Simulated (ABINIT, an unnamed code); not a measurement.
## Quasiparticle gap of Ca3BiN (Pm-3m) in ABINIT

How does a plane-wave GW calculation on Ca3BiN (Pm-3m) run from the first input to the gap?

Main program and level: ABINIT 10.8.3; LDA and many-body steps on it, plane waves.

## 1. The starting structure

It takes space group Pm-3m (No. 221, cubic). The conventional cell has a = 4.888 Å, b = 4.888 Å, c = 4.888 Å, α = 90.00°, β = 90.00°, γ = 90.00°. Ca has 2 N at 2.44 Å nearest. Nearest to Bi lie 12 Ca at 3.46 Å. Nearest to N lie 6 Ca at 2.44 Å. Farther neighbours and most contacts between anions are not listed.

The cell and positions come from the Crystallography Open Database and are kept as given unless a step says otherwise. Spin-orbit coupling is left out unless a step names it.

## 2. Ground state

This step: ABINIT 10.8.3; DFT, LDA, plane waves, norm-conserving pseudopotentials.

The ground-state density comes first.

The input, run.abi:

```
acell 3*1.0 Angstrom
rprim 
  4.888400000000 0.000000000000 0.000000000000
  0.000000000000 4.888400000000 0.000000000000
  0.000000000000 0.000000000000 4.888400000000
ntypat 3
znucl 20 83 7
natom 5
typat 1 1 1 2 3
xred 
  0.000000000000 0.500000000000 0.500000000000
  0.500000000000 0.000000000000 0.500000000000
  0.500000000000 0.500000000000 0.000000000000
  0.000000000000 0.000000000000 0.000000000000
  0.500000000000 0.500000000000 0.500000000000
pp_dirpath "pseudos"
pseudos "Ca.upf, Bi.upf, N.upf"
ecut 36
ngkpt 4 4 4
nshiftk 1
shiftk 0 0 0
kptopt 1
chksymbreak 0
nband 31
occopt 1
tolvrs 1e-10
nstep 60
prtwf 0
optforces 0
optstress 0
indata_prefix "in"
outdata_prefix "out"
tmpdata_prefix "tmp"
```

Launch:

```sh
$ OMP_NUM_THREADS=1 mpirun -n 4 abinit run.abi > log
```

Numbers of over 12 decimals in the logs are rounded to 6 here.

Output:

```text
.Version 10.8.3 of ABINIT. v10.8.2 released Aug 2026.

 Symmetries : space group Pm -3 m (#221); Bravais cP (primitive cubic)
================================================================================
 Values of the parameters that define the memory need of the present run
     intxc =       0    ionmov =       0      iscf =       7    lmnmax =       6
     lnmax =       6     mgfft =      50  mpssoang =       3    mqgrid =    3001
     natom =       5  nloc_mem =       1    nspden =       1   nspinor =       1
    nsppol =       1      nsym =      48    n1xccc =    2501    ntypat =       3
    occopt =       1   xclevel =       1
-    mband =          31        mffmem =           1         mkmem =           3
       mpw =        8174          nfft =      125000          nkpt =          10
================================================================================
  Rough estimation (10% accuracy) of disk space for files :
================================================================================

--------------------------------------------------------------------------------
------------- Echo of variables that govern the present computation ------------
--------------------------------------------------------------------------------
 -outvars: echo values of preprocessed input variables --------
            acell      1.8897261259E+00  1.8897261259E+00  1.8897261259E+00 Bohr

      chksymbreak           0
             ecut      3.60000000E+01 Hartree
-          fftalg         312

              ixc       -1012
              kpt      0.00000000E+00  0.00000000E+00  0.00000000E+00
                       2.50000000E-01  0.00000000E+00  0.00000000E+00
                       5.00000000E-01  0.00000000E+00  0.00000000E+00
                       2.50000000E-01  2.50000000E-01  0.00000000E+00
                       5.00000000E-01  2.50000000E-01  0.00000000E+00
                       5.00000000E-01  5.00000000E-01  0.00000000E+00
                       2.50000000E-01  2.50000000E-01  2.50000000E-01
                       5.00000000E-01  2.50000000E-01  2.50000000E-01
                       5.00000000E-01  5.00000000E-01  2.50000000E-01
                       5.00000000E-01  5.00000000E-01  5.00000000E-01
         kptrlatt        4    0    0      0    4    0      0    0    4
          kptrlen      3.69509488E+01
P           mkmem           3
            natom           5
            nband          31
            ngfft          50      50      50
             nkpt          10
            nstep          60
             nsym          48
           ntypat           3
              occ      2.000000  2.000000  2.000000  2.000000  2.000000  2.000000
                       2.000000  2.000000  2.000000  2.000000  2.000000  2.000000
                       2.000000  2.000000  2.000000  2.000000  2.000000  2.000000
                       2.000000  2.000000  2.000000  2.000000  2.000000  2.000000
                       2.000000  0.000000  0.000000  0.000000  0.000000  0.000000
                       0.000000
        optforces           0
        optstress           0
            prtwf           0
            rprim      4.8884000000E+00  0.0000000000E+00  0.0000000000E+00
                       0.0000000000E+00  4.8884000000E+00  0.0000000000E+00
[...]
spgroup         221

           tolvrs      1.00000000E-10

             xred      0.0000000000E+00  5.0000000000E-01  5.0000000000E-01
[...]
znucl       20.00000   83.00000    7.00000

================================================================================

 chkinp: Checking input parameters for consistency.

================================================================================
== DATASET  1 ==================================================================
-   mpi_nproc: 4, omp_nthreads: 1 (-1 if OMP is not activated)

--- !DatasetInfo
iteration_state: {dtset: 1, }
dimensions: {natom: 5, nkpt: 10, mband: 31, nsppol: 1, nspinor: 1, nspden: 1, mpw: 8174, }
cutoff_energies: {ecut:  36.0, pawecutdg:  -1.0, }
electrons: {nelect:   5.00000000E+01, charge:   0.00000000E+00, occopt:   1.00000000E+00, tsmear:   1.00000000E-02, }

 Real(R)+Recip(G) space primitive vectors, cartesian coordinates (Bohr,Bohr^-1):
 R(1)=  9.2377372  0.0000000  0.0000000  G(1)=  0.1082516  0.0000000  0.0000000
 R(2)=  0.0000000  9.2377372  0.0000000  G(2)=  0.0000000  0.1082516  0.0000000
 R(3)=  0.0000000  0.0000000  9.2377372  G(3)=  0.0000000  0.0000000  0.1082516
 Unit cell volume ucvol=  7.8830959E+02 bohr^3
 Angles (23,13,12)=  9.00000000E+01  9.00000000E+01  9.00000000E+01 degrees

 getcut: wavevector=  0.0000  0.0000  0.0000  ngfft=  50  50  50
         ecut(hartree)=     36.000   => boxcut(ratio)=   2.00396

--- Pseudopotential description ------------------------------------------------
- Ca Generated using ONCVPSP code by D. R. Hamann
- 20.00000  10.00000  180309                  znucl, zion, pspdat
12 -1012 2 -1 1724                            pspcod,pspxc,lmax,lloc,mmax
     nproj     2     2     2
  pspatm : epsatm=   12.51424511
         --- l  ekb(1:nproj) -->
[...]
pspatm: atomic psp has been read  and splines computed

- Bi Generated using ONCVPSP code by D. R. Hamann
- 83.00000  15.00000  180309                  znucl, zion, pspdat
12 -1012 2 -1 1454                            pspcod,pspxc,lmax,lloc,mmax
     nproj     2     2     2
  pspatm : epsatm=   42.70767148
         --- l  ekb(1:nproj) -->
[...]
pspatm: atomic psp has been read  and splines computed

- N Generated using ONCVPSP code by D. R. Hamann
-  7.00000   5.00000  180309                  znucl, zion, pspdat
12 -1012 1 -1 1058                            pspcod,pspxc,lmax,lloc,mmax
     nproj     2     2     0
  pspatm : epsatm=    5.30777321
         --- l  ekb(1:nproj) -->
[...]
pspatm: atomic psp has been read  and splines computed

   4.27790900E+03                                ecore*ucvol(ha*bohr**3)
--------------------------------------------------------------------------------

_setup2: Arith. and geom. avg. npw (full set) are    8140.922    8140.890

================================================================================

--- !BeginCycle
iteration_state: {dtset: 1, }
solver: {iscf: 7, nstep: 60, nline: 4, wfoptalg: 0, }
tolerances: {tolvrs: 1.00E-10, }

     iter   Etot(hartree)      deltaE(h)  residm     vres2
 ETOT  1  -207.97974629630    -2.080E+02 1.171E-01 2.237E+03
 ETOT  2  -207.68283623932     2.969E-01 2.373E-02 3.194E+03
 ETOT  3  -208.47955212491    -7.967E-01 1.443E-02 2.738E+02
 ETOT  4  -208.52199544251    -4.244E-02 3.475E-03 2.429E+00
 ETOT  5  -208.52261818984    -6.227E-04 2.934E-03 7.058E-01
 ETOT  6  -208.52271090657    -9.272E-05 6.640E-04 1.891E-02
 ETOT  7  -208.52271237053    -1.464E-06 5.770E-04 3.912E-02
 ETOT  8  -208.52271906884    -6.698E-06 2.419E-04 2.214E-04
 ETOT  9  -208.52271911371    -4.487E-08 2.088E-04 2.462E-05
 ETOT 10  -208.52271912079    -7.082E-09 1.599E-04 8.062E-06
 ETOT 11  -208.52271912230    -1.512E-09 1.335E-04 2.799E-07
 ETOT 12  -208.52271912238    -7.429E-11 1.025E-04 2.430E-09
 ETOT 13  -208.52271912239    -8.185E-12 8.405E-05 5.136E-09
 ETOT 14  -208.52271912238     1.020E-11 6.160E-05 2.592E-11

 At SCF step   14       vres2   =  2.59E-11 < tolvrs=  1.00E-10 =>converged.

--- !ResultsGS
iteration_state: {dtset: 1, }
comment   : Summary of ground state results
lattice_vectors:
- [  9.2377372,   0.0000000,   0.0000000, ]
- [  0.0000000,   9.2377372,   0.0000000, ]
- [  0.0000000,   0.0000000,   9.2377372, ]
lattice_lengths: [   9.23774,    9.23774,    9.23774, ]
lattice_angles: [ 90.000,  90.000,  90.000, ] # degrees, (23, 13, 12)
lattice_volume:   7.8830959E+02
convergence: {deltae:  1.020E-11, res2:  2.592E-11, residm:  6.160E-05, diffor:  0.000E+00, }
etotal    :  -2.08522719E+02
entropy   :   0.00000000E+00
fermie    :   2.21229740E-01
cartesian_stress_tensor: null
pressure_GPa: null
xred      :
- [  0.0000E+00,   5.0000E-01,   5.0000E-01, Ca]
- [  5.0000E-01,   0.0000E+00,   5.0000E-01, Ca]
- [  5.0000E-01,   5.0000E-01,   0.0000E+00, Ca]
- [  0.0000E+00,   0.0000E+00,   0.0000E+00, Bi]
- [  5.0000E-01,   5.0000E-01,   5.0000E-01,  N]
cartesian_forces: null
force_length_stats: {min: null, max: null, mean: null, }

 Integrated electronic density in atomic spheres:
 ------------------------------------------------
 Atom  Sphere_radius  Integrated_density
[...]
================================================================================

 ----iterations are completed or convergence reached----

 Mean square residual over all n,k,spin=   31.347E-08; max=  61.595E-06
 reduced coordinates (array xred) for    5 atoms
       0.000000000000      0.500000000000      0.500000000000
       0.500000000000      0.000000000000      0.500000000000
       0.500000000000      0.500000000000      0.000000000000
       0.000000000000      0.000000000000      0.000000000000
       0.500000000000      0.500000000000      0.500000000000
 rms dE/dt=  0.0000E+00; max dE/dt=  0.0000E+00; dE/dt below (all hartree)
    1       0.000000000000      0.000000000000      0.000000000000
    2       0.000000000000      0.000000000000      0.000000000000
    3       0.000000000000      0.000000000000      0.000000000000
    4       0.000000000000      0.000000000000      0.000000000000
    5       0.000000000000      0.000000000000      0.000000000000

 cartesian coordinates (angstrom) at end:
    1      0.000000     2.444200     2.444200
    2      2.444200     0.000000     2.444200
    3      2.444200     2.444200     0.000000
    4      0.000000     0.000000     0.000000
    5      2.444200     2.444200     2.444200
 length scales=  1.889726125908  1.889726125908  1.889726125908 bohr
              =  1.000000000000  1.000000000000  1.000000000000 angstroms
 prteigrs : about to open file out_EIG
 Fermi (or HOMO) energy (hartree) =   0.22123   Average Vxc (hartree)=  -0.37232
 Eigenvalues (hartree) for nkpt=  10  k points:
 kpt#   1, nband= 31, wtk=  0.01563, kpt=  0.0000  0.0000  0.0000 (reduced coord)
  -1.25468   -1.25186   -1.25186   -0.58277   -0.58277   -0.58277   -0.58261   -0.58261
  -0.57298   -0.57298   -0.57298   -0.56742   -0.56742   -0.56742   -0.55682   -0.55682
  -0.55682   -0.22472   -0.16591    0.16579    0.16579    0.16579    0.22123    0.22123
   0.22123    0.23361    0.23361    0.25325    0.27362    0.27362    0.27362
 prteigrs : prtvol=0 or 1, do not print more k-points.

--- !EnergyTerms
iteration_state     : {dtset: 1, }
comment             : Components of total free energy in Hartree
kinetic             :  8.58302815649534E+01
hartree             :  4.21583574776245E+01
xc                  : -4.63323769962374E+01
Ewald energy        : -1.39826774879805E+02
psp_core            :  5.42668650923889E+00
local_psp           : -1.49170060732040E+02
non_local_psp       : -6.60883206610997E+00
total_energy        : -2.08522719122376E+02
total_energy_eV     : -5.67419225110117E+03
band_energy         : -2.24529052367506E+01

== END DATASET(S) ==============================================================
================================================================================

 -outvars: echo values of variables after computation  --------
           etotal     -2.0852271912E+02
            nband          31
             nkpt          10
          spgroup         221
 [... the other variables as echoed above ...]

 Calculation completed.
```

It took 39 s on 4 MPI ranks of Arm Neoverse V1, shared host; peak memory 0.38 GiB; 2.6 min of CPU time.

This step gave:

```yaml
total_energy: -5674.1923 eV
gap: 0.3369 eV
k_of_the_valence_top: 0, 0, 0
k_of_the_conduction_bottom: 0, 0, 0
least_direct_gap: 0.3369 eV
```

The gap is direct, at Γ.

(Continued in part 2 of 3.)

[Paths, hosts, dates, memory and timing lines, banners, echoed tables and standing remarks are left out of the program output.]

[Logs are printed without paths, hosts, clocks, repeated set-up lines and the standing remarks that a program may print on its own settings, such as how far it seeks lower states.]

[Runs of the session that timed out or met a known fault of the program may be left out.]

[Hosts, paths, dates, database ids (printed as entryN), source tags and the programs' standing remarks are cut or masked in the printed files.]

[G0W0 gaps are taken among the corrected bands and points alone; a level outside them can change the order at an edge.]

[Where the unnamed code stands beside ABINIT at settings called matched, ABINIT's density can come from a denser mesh and the files from another edition; pairs whose starting gaps differed by over 0.03 eV were left out, so agreement reads better than it is.]
